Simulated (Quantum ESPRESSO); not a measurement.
# Li2O: heat capacity C_V against temperature, fitted and tested on a withheld row

System: Li2O, 2 Li and 1 O in the cell, space group Fm-3m. Cell as run: a = 3.269, b = 3.269, c = 3.269 Å, angles 60.0, 60.0, 60.0°, 3 atoms. From the study “Li2O (Fm-3m): from the cell to the phonon bands”.

Method: DFT PBE, scalar-relativistic, plane waves, PseudoDojo norm-conserving pseudopotentials (Quantum ESPRESSO 7.5). Settings shared by all rows: cutoff 92 Ry, 8×8×8 k-mesh, fixed occupations, 4×4×4 q-mesh, acoustic sum rule “simple”, DOS mesh 17×17×17. These are harmonic frequencies at zero temperature: anharmonic shifts and linewidths and thermal expansion are left out.

Harmonic thermodynamic functions per atom, summed over the density of states scaled to three modes an atom; melting is ignored.

Computed values, one withheld:

```csv
temperature (K),heat capacity C_V (J/mol-atom/K)
0,0.00
50,0.44
100,3.79
200,12.61
300,17.79
400,20.45
500,21.90
600,22.76
700,23.31
800,?
900,23.94
1000,24.12
```

**Question.** Choose a law, fit it, and give the withheld heat capacity C_V (temperature = 800 K).

**Law.** At high temperature the harmonic heat capacity approaches 3R as C_V = 3R (1 − Θ²/20T²), a straight line in 1/T², with Θ the second-moment Debye temperature. Only rows above 0.85 × 3R are used. In symbols, C_V = c0 + c1 (10⁴/T²), with heat capacity C_V in J/mol-atom/K.

**Fit.** Least squares on 5 rows: the means are 0.0221064 for 10⁴/T² and 23.206 for the value; the sums about the means are Sxx = 5.9706e-4 and Sxy = -0.0443046. So c1 = Sxy/Sxx = -74.2042 and c0 = 23.206 − c1 × 0.0221064 = 24.8464.

```
temperature (K)    10⁴/T²  computed     fit  computed − fit
            500      0.04     21.90  21.878           0.022
            600  0.027778     22.76  22.785          -0.025
            700  0.020408     23.31  23.332          -0.022
            900  0.012346     23.94  23.930           0.010
           1000      0.01     24.12  24.104           0.016
```

The intercept, 24.85, stands against 3R = 24.94 J/(mol K). From the slope, Θ = √(−20 × 10⁴ c1 / c0) = 773 K. The 1/T⁴ term that the line leaves out flattens the slope, so this Θ is somewhat low.

**Prediction.** At temperature = 800 K, 10⁴/T² = 0.015625, so the law predicts 23.687 J/mol-atom/K. The computed value is 23.68 J/mol-atom/K, within one unit of its last digit of the prediction. The row lies between fitted rows, so this is an interpolation. The miss is of the size of the rounding of the printed values.

Wall times in the study that this comes from, which may hold more runs than are used here (PBE, Li2O, 3 atoms, k-mesh 8×8×8, cutoff 92 Ry), on shared hosts:

| program | run | q-mesh | hardware | wall time |
| --- | --- | --- | --- | --- |
| Quantum ESPRESSO's pw.x | SCF | – | 4 MPI ranks of Arm Neoverse V1 | 4.6 s |
| Quantum ESPRESSO's ph.x | phonons by linear response | 4×4×4 | 4 MPI ranks of Arm Neoverse V1 | 30 min |
| Quantum ESPRESSO's matdyn.x | phonon density of states | 4×4×4 | 1 thread of Arm Neoverse V1 | 19 s |

Each time is that of one step. Some steps read the files of earlier runs, which need not all be listed here.

[Host names and launcher messages were left out of these logs when they were recorded.]

[Logs are printed without paths, hosts, clocks, repeated set-up lines and the standing remarks that a program may print on its own settings, such as how far it seeks lower states.]

[Hosts, paths, dates, database ids (printed as entryN), source tags and the programs' standing remarks are cut or masked in the printed files.]
